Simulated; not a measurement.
## KF (Carobbiite, Fm-3m): a volume series of phonon spectra

Wanted: mode Grüneisen parameters of KF (Carobbiite) and a free-energy fit over volumes.

Experimental results on record:
- volume expansion coefficient 104.4 1e-6/K and heat capacity C_P per formula unit 49 J/mol/K near room temperature (given in “High-Throughput Prediction of Finite-Temperature Properties using the Quasi-Harmonic Approximation”, 2016, arXiv:1603.06924)
- volume expansion coefficient 95.1 1e-6/K near room temperature (given in “Descriptors for thermal expansion in solids”, 2017, arXiv:1701.03966)

Calculated with an electronic-structure code; DFT LDA, scalar-relativistic, plane waves, PAW.

### Step 1. The structure

Symmetry: Fm-3m, No. 225, cubic system. The conventional cell has a = 5.344 Å, b = 5.344 Å, c = 5.344 Å, α = 90.00°, β = 90.00°, γ = 90.00°. Nearest to K lie 6 F at 2.67 Å. Nearest to F lie 6 K at 2.67 Å. Farther neighbours and most contacts between anions are not listed.

### Step 2. A first coarse run

Before spending time, one coarse run tells the gap and the pressure of the starting cell.

input.yaml

```yaml
crystal:
  lattice:
    - [0.0, 2.67185, 2.67185]
    - [2.67185, 0.0, 2.67185]
    - [2.67185, 2.67185, 0.0]
  atoms:
    - { symbol: K, position: [0.0, 0.0, 0.0] }
    - { symbol: F, position: [0.5, 0.5, 0.5] }
kpoints:
  mp_grid: { grid: [6, 6, 6] }
hamiltonian:
  xc: lda
scf:
  occupations: { method: gaussian, width: 0.1 }
output:
  forces: true
  stress: true
  eigenvalues: true
```

On the command line:

```console
> dft run input.yaml --threads 4 --pin off --max-ram 16384MiB --backend cpu --events-out ev --progress --plain --runs-dir out
```

Numbers of over 12 decimals in the logs are rounded to 6 here.

The program printed:

```text
Engine: dft, aarch64-unknown-linux-gnu
Pseudopotentials: kind: paw
Pseudopotential: K, paw, valence charge 9, recommended cutoff 420 eV (normal), K.paw
Pseudopotential: F, paw, valence charge 7, recommended cutoff 420 eV (normal), F.paw
Functional definition: SPW92
  exchange = slater_x
  correlation = pw_c
Crystal: 2 atoms, lattice volume = 38.148 Å³
Basis set: ecut = 420 eV, 725 PW (Γ)
Bands: 12, of which v1, the nominal top of the filled ones, is band 8 counted from 1 (7 counted from 0)
Symmetry: 48 space group operations
Space group: Fm-3m (ITA 225), of the structure as read, at distance tolerance 3.4e-5 Å
k-points: 16 of 216
Non-local potential: K, projectors of the file, l = 0: 3, l = 1: 2, l = 2: 2
Non-local potential: F, projectors of the file, l = 0: 2, l = 1: 2, l = 2: 1
PAW form: soft (Blöchl's): semilocal exchange-correlation on the pseudo side does not see the compensation charge
PAW frozen core: K, regenerated for the run's functional, and the local potential with it (the file was generated under x = pbe(κ = 0.804, μ = 0.219515), c = pbe(β = 0.066725))
PAW frozen core: F, regenerated for the run's functional, and the local potential with it (the file was generated under x = pbe(κ = 0.804, μ = 0.219515), c = pbe(β = 0.066725))
PAW one-centre angular grid: K, 110 points (default); XC on 64 Gauss nodes
PAW one-centre angular grid: F, 110 points (default); XC on 64 Gauss nodes
Initial density: superposition of atomic densities (neutral atoms: chi_scale 0, normalization atom), corrected by the library's trained network
Initial wavefunctions: pseudopotential atomic-orbital guess
Functional: x = slater, c = lda
SCF iter   1: F=—  HF=-2292.754310 eV  |F-HF|=—  |Δ(HF+E_count)|=         —  Δρ=1.54e-2  dr2=6.90e-2  ethr=1.77e-3  ⟨swp⟩=5.3  Hψ=1164  notcnv=0
preconditioner: auto → none  [insulator: Δε(μ)=5.514 eV  Ē_g=17.080 eV  σ=0.100 eV  W_gap=1.00  n_scr=14 (ndim 8)  ℏωp=22.5 eV  f_vac=0.122  D(μ)=0.00/eV (n_scr^D=0)  ε∞_Penn≈2.7]
SCF iter   2: F=—  HF=-2292.740373 eV  |F-HF|=—  |Δ(HF+E_count)|=   1.39e-2  Δρ=1.07e-2  dr2=2.33e-2  ethr=4.31e-4  ⟨swp⟩=2.0  Hψ=489  notcnv=0
SCF iter   3: F=—  HF=-2292.733695 eV  |F-HF|=—  |Δ(HF+E_count)|=   6.68e-3  Δρ=2.17e-3  dr2=8.46e-4  ethr=1.46e-4  ⟨swp⟩=2.0  Hψ=344  notcnv=0
SCF iter   4: F=—  HF=-2292.733400 eV  |F-HF|=—  |Δ(HF+E_count)|=   2.96e-4  Δρ=4.01e-4  dr2=1.97e-5  ethr=5.29e-6  ⟨swp⟩=2.0  Hψ=300  notcnv=0
SCF iter   5: F=—  HF=-2292.733393 eV  |F-HF|=—  |Δ(HF+E_count)|=   7.11e-6  Δρ=1.99e-5  dr2=5.42e-8  ethr=1.23e-7  ⟨swp⟩=2.6  Hψ=297  notcnv=0
SCF iter   6: F=-2292.733393 eV  HF=-2292.733393 eV  |F-HF|=6.51e-9  |Δ(HF+E_count)|=   2.79e-8  Δρ=5.56e-6  dr2=7.49e-9  ethr=3.39e-10  ⟨swp⟩=2.1  Hψ=638  notcnv=0
SCF 1 converged in 6 iterations: F = -2292.733393 eV  dr2 = 7.49e-9
  greatest PAW one-centre occupation: 0.985 electrons in one spin orbital (limit 2), on the K atom at site 0 (counted from 0), in its partial waves of l = 0
SCF converged after 6 iterations
Free energy (F): -2292.733393 eV
Harris-Foulkes:  -2292.733393 eV  (|F-HF|=6.51e-9)
Internal energy: -2292.733393 eV  (E = F + TS)
E sigma→0 (E₀):  -2292.733393 eV
Fermi energy:    3.912815 eV
--- Per-component energies (eV) ---
  E_band       = -129.210523
  E_kinetic    = 459.336478
  E_local      = -1110.579337  (includes V_loc(G=0)·N_el)
  E_nonlocal   = 90.981970
  E_hartree    = 396.867304
  E_xc         = -211.736929
  E_vxc        = -265.500688  (∫ρ·V_xc dr)
  E_paw        = -929.913716  (= ΣΔE_a)
  E_vpaw       = -97.183119  (= ΣTr[D̂ρ^β])
  E_aug_tail   = 0.002025  (compensation charges beyond the density's cutoff)
  E_ewald      = -988.061939
  E_core_change = 0.370752  (= ΣΔE_core)
  E_smearing   = -0.000000  (= −TS)
  E_closure    = -0.000000  (closes the sum)
  Σ components = -2292.733393   (vs F -2292.733393, Δ=0.00e0)
--- Forces (eV/Å), atoms counted from 1 ---
  atom   1  K     -0.00000000     0.00000000     0.00000000
  atom   2  F      0.00000000     0.00000000    -0.00000000
  max |Σ_I F_I| component: 2.90e-29 eV/Å
--- Stress (GPa, compression-positive) ---
       -3.498116       0.000000       0.000000
        0.000000      -3.498116      -0.000000
       -0.000000       0.000000      -3.498116
  P = ⅓ Tr σ = -3.4981 GPa (-34.981 kbar)
--- Band table (eV; the first three rows and the last of 16) ---
  k-point 0: bands = [... 4 lower, -8.0937, 1.0080, 1.0080, 1.0080, 6.8158, 11.5371, 11.5371, 11.5371]
  k-point 1: bands = [... 4 lower, -8.1036, 0.7575, 0.9135, 0.9135, 7.5713, 11.1021, 11.9038, 11.9038]
  k-point 2: bands = [... 4 lower, -8.1229, 0.3449, 0.7312, 0.7312, 9.1461, 10.8109, 12.6395, 12.6395]
  k-point 15: bands = [... 4 lower, -8.2201, 0.6737, 0.8124, 0.8875, 9.6807, 11.3245, 11.8005, 14.3732]
```

Wall time 0.28 s (4 threads of Arm Neoverse V2, shared host); peak memory 0.24 GiB.

This step gave:

```
pressure          : -3.498 GPa
gap on the k-mesh : 5.808 eV
volume per atom   : 19.07 Å³
```

The start is under -3.5 GPa at this level and looks like an insulator or semiconductor on this mesh.

### Step 3. Relaxation

Phonons are second derivatives about a minimum, so cell and atoms are relaxed first, inside the symmetry of the start.

input.yaml, the sections that differ from step 2:

```yaml
kpoints:
  mp_grid: { grid: [8, 8, 8] }
scf:
  occupations: { method: gaussian, width: 0.02 }
output:
  forces: true
  stress: true
  eigenvalues: true
  write_density: true
  write_potential: true
  elf: true
  volumetric_format: npy
relax:
  adjacent_minimum: "off"
  f_tol: 0.005
  max_steps: 80
  cell: { stress_tol: 0.05 }
# crystal, hamiltonian: as in step 2
```

The program printed:

```text
[...]
Crystal: 2 atoms, lattice volume = 38.148 Å³
Basis set: ecut = 420 eV, 725 PW (Γ)
Bands: 12, of which v1, the nominal top of the filled ones, is band 8 counted from 1 (7 counted from 0)
Symmetry: 48 space group operations
[...]
k-points: 29 of 512
[...]
SCF iter   1: F=—  HF=-2292.754365 eV  |F-HF|=—  |Δ(HF+E_count)|=         —  Δρ=1.54e-2  dr2=6.89e-2  ethr=1.77e-3  ⟨swp⟩=6.1  Hψ=2280  notcnv=0
[...]
SCF iter   6: F=-2292.733483 eV  HF=-2292.733483 eV  |F-HF|=8.05e-9  |Δ(HF+E_count)|=   2.87e-8  Δρ=6.10e-6  dr2=9.14e-9  ethr=3.83e-10  ⟨swp⟩=4.7  Hψ=1755  notcnv=0
SCF 1 converged in 6 iterations: F = -2292.733483 eV  dr2 = 9.14e-9
[...]
relax step   1: F+E_penalty+E_count = -2292.73348302 eV  Δ(F+E_penalty+E_count) = +0.000e0 eV  max|allowed force component| = 2.657e-29 eV/Å  Δτ_max = 0.0000 Å  P = -3.497 GPa  Ω = 38.148 Å³  (6 SCF iters, dr2 threshold 1.00e-7 eV, accepted)
Crystal: 2 atoms, lattice volume = 34.287 Å³
Basis set: ecut = 420 eV, 645 PW (Γ)
[...]
iter 1 solved again at ethr=2.05e-4 eV; its pass at ethr=3.10e-3 eV (dr2=3.28e-2 eV) is discarded
[...]
SCF iter   6: F=-2292.785044 eV  HF=-2292.785044 eV  |F-HF|=2.17e-9  |Δ(HF+E_count)|=   1.65e-7  Δρ=2.95e-6  dr2=2.64e-9  ethr=1.25e-9  ⟨swp⟩=8.1  Hψ=2182  notcnv=0
SCF 2 converged in 6 iterations: F = -2292.785044 eV  dr2 = 2.64e-9
relax step   2: F+E_penalty+E_count = -2292.78504449 eV  Δ(F+E_penalty+E_count) = -5.156e-2 eV  max|allowed force component| = 7.428e-29 eV/Å  Δτ_max = 0.0000 Å  P = +0.508 GPa  Ω = 34.287 Å³  energy of the carried Pulay correction = +1.117e-2 eV  (6 SCF iters, dr2 threshold 2.00e-7 eV, accepted)
Crystal: 2 atoms, lattice volume = 34.733 Å³
[...]
SCF iter   5: F=-2292.784283 eV  HF=-2292.784283 eV  |F-HF|=3.01e-9  |Δ(HF+E_count)|=   2.53e-9  Δρ=4.45e-6  dr2=4.10e-9  ethr=1.25e-9  ⟨swp⟩=7.4  Hψ=1869  notcnv=0
SCF 3 converged in 5 iterations: F = -2292.784283 eV  dr2 = 4.10e-9
relax step   3: F+E_penalty+E_count = -2292.78428336 eV  Δ(F+E_penalty+E_count) = +7.611e-4 eV  max|allowed force component| = 5.185e-30 eV/Å  Δτ_max = 0.0000 Å  P = -0.077 GPa  Ω = 34.733 Å³  energy of the carried Pulay correction = +9.821e-3 eV  (5 SCF iters, dr2 threshold 2.00e-7 eV, accepted)
[...]
relax step   4: F+E_penalty+E_count = -2292.78447776 eV  Δ(F+E_penalty+E_count) = -1.944e-4 eV  max|allowed force component| = 3.504e-29 eV/Å  Δτ_max = 0.0000 Å  P = -0.002 GPa  Ω = 34.673 Å³  energy of the carried Pulay correction = +1.000e-2 eV  (4 SCF iters, dr2 threshold 1.50e-8 eV, accepted)
[...]
relax step   5: F+E_penalty+E_count = -2292.77865449 eV  Δ(F+E_penalty+E_count) = +5.823e-3 eV  max|allowed force component| = 9.585e-29 eV/Å  Δτ_max = 0.0000 Å  P = -0.350 GPa  Ω = 34.673 Å³  stress off target by 3.50e-1 GPa  SCF on the basis re-selected at this cell (its energy is not comparable with the rows above)  (6 SCF iters)
[...]
relax step   6: F+E_penalty+E_count = -2292.77975961 eV  Δ(F+E_penalty+E_count) = -1.105e-3 eV  max|allowed force component| = 1.262e-29 eV/Å  Δτ_max = 0.0000 Å  P = +0.017 GPa  Ω = 34.399 Å³  energy of the carried Pulay correction = +8.188e-4 eV  (4 SCF iters, dr2 threshold 2.00e-7 eV, accepted)
[...]
SCF iter   1: F=—  HF=-2292.778749 eV  |F-HF|=—  |Δ(HF+E_count)|=         —  Δρ=7.68e-5  dr2=3.29e-7  ethr=2.19e-6  ⟨swp⟩=2.3  Hψ=2991  notcnv=0
eigensolver tolerance schedule: the retry pair's looser diagonalisation over-reported the residual by 1067.95 of it (diagonalisation noise at 3.11 of the residual, at the tolerance the schedule requests for it); recorded, not acted on — ethr = c·dr2/N_el stays at c = 1.0e-1
[...]
SCF iter   2: F=—  HF=-2292.778749 eV  |F-HF|=—  |Δ(HF+E_count)|=   2.75e-7  Δρ=3.62e-5  dr2=1.60e-7  ethr=2.05e-9  ⟨swp⟩=2.0  Hψ=570  notcnv=0
[...]
SCF iter   5: F=-2292.778749 eV  HF=-2292.778749 eV  |F-HF|=1.82e-12  |Δ(HF+E_count)|=  3.91e-11  Δρ=2.32e-7  dr2=8.39e-12  ethr=1.00e-12  ⟨swp⟩=3.0  Hψ=1412  notcnv=0
SCF 7 converged in 5 iterations: F = -2292.778749 eV  dr2 = 8.39e-12
relax step   7: F+E_penalty+E_count = -2292.77874898 eV  Δ(F+E_penalty+E_count) = +1.011e-3 eV  max|allowed force component| = 1.601e-29 eV/Å  Δτ_max = 0.0000 Å  P = -0.011 GPa  Ω = 34.399 Å³  stress off target by 1.12e-2 GPa  SCF on the basis re-selected at this cell (its energy is not comparable with the rows above)  (5 SCF iters)
[...]
SCF converged after 5 iterations
Free energy (F): -2292.778749 eV
[...]
Internal energy: -2292.778749 eV  (E = F + TS)
E sigma→0 (E₀):  -2292.778749 eV
Fermi energy:    4.958728 eV
[...]
--- Stress (GPa, compression-positive) ---
       -0.011184      -0.000000      -0.000000
       -0.000000      -0.011184      -0.000000
       -0.000000      -0.000000      -0.011184
  P = ⅓ Tr σ = -0.0112 GPa (-0.112 kbar)
--- Band table (eV; the first three rows and the last of 29) ---
  k-point 0: bands = [... 4 lower, -6.9760, 1.7756, 1.7756, 1.7756, 8.1418, 12.5715, 12.5715, 12.5715]
  k-point 1: bands = [... 4 lower, -6.9826, 1.6007, 1.7037, 1.7037, 8.6233, 12.2836, 12.8089, 12.8089]
  k-point 2: bands = [... 4 lower, -6.9982, 1.2366, 1.5362, 1.5362, 9.7835, 11.9342, 13.4062, 13.4062]
  k-point 28: bands = [... 4 lower, -7.0801, 1.2602, 1.6571, 1.6571, 11.5699, 11.5699, 13.4381, 15.7585]
--- Relaxed structure (5 steps of the walk, 5 accepted, 2 SCFs on fresh bases) ---
  F+E_penalty+E_count = -2292.77874898 eV   max|allowed force component| = 1.601e-29 eV/Å   (the final SCF, on the basis selected at the relaxed cell)
  cell:  # Å, volume = 34.3985 Å³
    - [0, 2.581289, 2.581289]
    - [2.581289, 0, 2.581289]
    - [2.581289, 2.581289, 0]
  atoms:
    - { symbol: K, position: [0, 0, 0] }
    - { symbol: F, position: [0.5, 0.5, 0.5] }
```

Wall time 2 s (4 threads); peak memory 0.28 GiB.

Step by step:

| step | energy less that of the first step (eV) | largest force component (eV/Å) | pressure (GPa) | volume (Å³) |
| --- | --- | --- | --- | --- |
| 1 | 0.0000 | 0.0000 | -3.50 | 38.15 |
| 2 | -0.0516 | 0.0000 | 0.51 | 34.29 |
| 3 | -0.0508 | 0.0000 | -0.08 | 34.73 |
| 4 | -0.0510 | 0.0000 | 0.00 | 34.67 |
| 5* | -0.0452 | 0.0000 | -0.35 | 34.67 |
| 6 | -0.0463 | 0.0000 | 0.02 | 34.40 |
| 7* | -0.0453 | 0.0000 | -0.01 | 34.40 |

Relaxation steps marked * repeat the geometry before them on a plane-wave basis chosen anew for their cell, so energy and pressure can jump there.

Forces are held to the 48 operations that the run works with; a distortion that breaks them can't arise in this run.

| conventional cell, symmetrised | before | after | change |
| --- | --- | --- | --- |
| a (Å) | 5.344 | 5.163 | -3.4 % |
| b (Å) | 5.344 | 5.163 | -3.4 % |
| c (Å) | 5.344 | 5.163 | -3.4 % |
| volume (Å³/atom) | 19.07 | 17.20 | -9.8 % |

The relaxed structure:

```xyz
2
Lattice="0.0000 2.5813 2.5813 2.5813 0.0000 2.5813 2.5813 2.5813 0.0000" Properties=species:S:1:pos:R:3 pbc="T T T"
K     0.0000    0.0000    0.0000
F     2.5813    2.5813    2.5813
```

This step gave:

```yaml
pressure: -0.01118 GPa
gap_on_the_k_mesh: 6.366 eV
volume_per_atom: 17.20 Å³
```

Valence density in the ac plane of the conventional cell at fractional y = 0.000, with atoms of K and F within 0.2 Å of it. It is the smooth field of the valence electrons, not physical close to the nuclei.

Values in e/Å³, 14 rows by 14 columns, each cell a mean:
```
 4  3  1  0  0  1  6  8  3  1  0  0  2  4
 2  1  0  0  0  0  1  2  1  0  0  0  1  2
 0  0  0  0  0  0  0  0  0  0  0  0  0  0
 0  0  0  0  0  0  0  0  0  0  0  0  0  0
 1  0  0  0  0  0  1  1  1  0  0  0  0  1
 4  2  0  0  0  1  3  3  2  1  0  0  1  3
11  4  1  0  0  2  4  4  3  1  0  0  2  8
 8  3  1  0  0  2  4  4  3  1  0  0  1  6
 2  1  0  0  0  1  2  2  1  0  0  0  0  1
 0  0  0  0  0  0  0  0  0  0  0  0  0  0
 0  0  0  0  0  0  0  0  0  0  0  0  0  0
 1  1  0  0  0  0  1  1  0  0  0  0  0  1
 3  2  1  0  0  1  3  4  2  0  0  0  1  3
 4  3  1  0  0  2  8 11  4  1  0  0  2  4
```
Columns run along a (5.2 Å), rows up along c (5.2 Å), edges of the conventional cell, whose origin can differ from the input's. Atoms in or near the plane, at fractional coordinates: K at (0.00, 0.00), K at (0.50, 0.50), F at (0.50, 0.00), F at (0.00, 0.50).

Electrostatic potential energy in the ac plane of the conventional cell at fractional y = 0.000, with atoms of K and F within 0.2 Å of it. With pseudopotentials it is smooth inside the atoms' cores, unlike the true potential.

Values in eV, 14 rows by 14 columns, each cell a mean:
```
-41 -31  -8   5   9  -5 -32 -36 -19   7   7   0 -21 -39
-25 -14   0   7   9   7  -5  -9   3   9   8   4  -7 -21
 -1   2   6   8   8   9   9   8   9   9   8   7   4   0
  7   8   8   8   8   7   5   5   6   7   8   8   8   7
  5   8   9   8   6   0  -8 -10  -3   4   7   9   9   7
-24  -6   8   8   2 -14 -31 -35 -23  -3   6   9   3 -19
-40 -24   5   7  -1 -25 -41 -42 -35 -10   5   8  -9 -36
-36 -19   7   7   0 -21 -39 -41 -31  -8   5   9  -5 -32
 -9   3   9   8   4  -7 -21 -25 -14   0   7   9   7  -5
  8   9   9   8   7   4   0  -1   2   6   8   8   9   9
  5   6   7   8   8   8   7   7   8   8   8   8   7   5
-10  -3   4   7   9   9   7   5   8   9   8   6   0  -8
-35 -23  -3   6   9   3 -19 -24  -6   8   8   2 -14 -31
-42 -35 -10   5   8  -9 -36 -40 -24   5   7  -1 -25 -41
```
Columns run along a (5.2 Å; values clipped at the 3rd and 97th percentile), rows up along c (5.2 Å), edges of the conventional cell, whose origin can differ from the input's. Atoms in or near the plane, at fractional coordinates: K at (0.00, 0.00), K at (0.50, 0.50), F at (0.50, 0.00), F at (0.00, 0.50).

ELF in the ac plane of the conventional cell at fractional y = 0.000, with atoms of K and F within 0.2 Å of it. It is the smooth field of the valence electrons, not physical close to the nuclei.

Ten even steps from '0' (0.01) to '9' (0.85), each cell a mean:
```
89813888961599
99602788840389
54100233310035
10000011100001
65201688730146
98504999971389
69615987981388
89615998981388
88403899960278
33100355410023
11000011000001
87301466520168
99713899850499
79813886961598
```
Columns run along a (5.2 Å), rows up along c (5.2 Å), edges of the conventional cell, whose origin can differ from the input's. Atoms in or near the plane, at fractional coordinates: K at (0.00, 0.00), K at (0.50, 0.50), F at (0.50, 0.00), F at (0.00, 0.50).

The relaxation ends with a pressure of -0.01 GPa.

[end of part 1 of 5]

[Logs are printed without paths, hosts, clocks, repeated set-up lines and the standing remarks that a program may print on its own settings, such as how far it seeks lower states.]

[Hosts, paths, dates, database ids (printed as entryN), source tags and the programs' standing remarks are cut or masked in the printed files.]

[A step with changed settings may run another functional than the one named; its input shows which.]

[Of the runs on displaced cells, only some may be shown.]
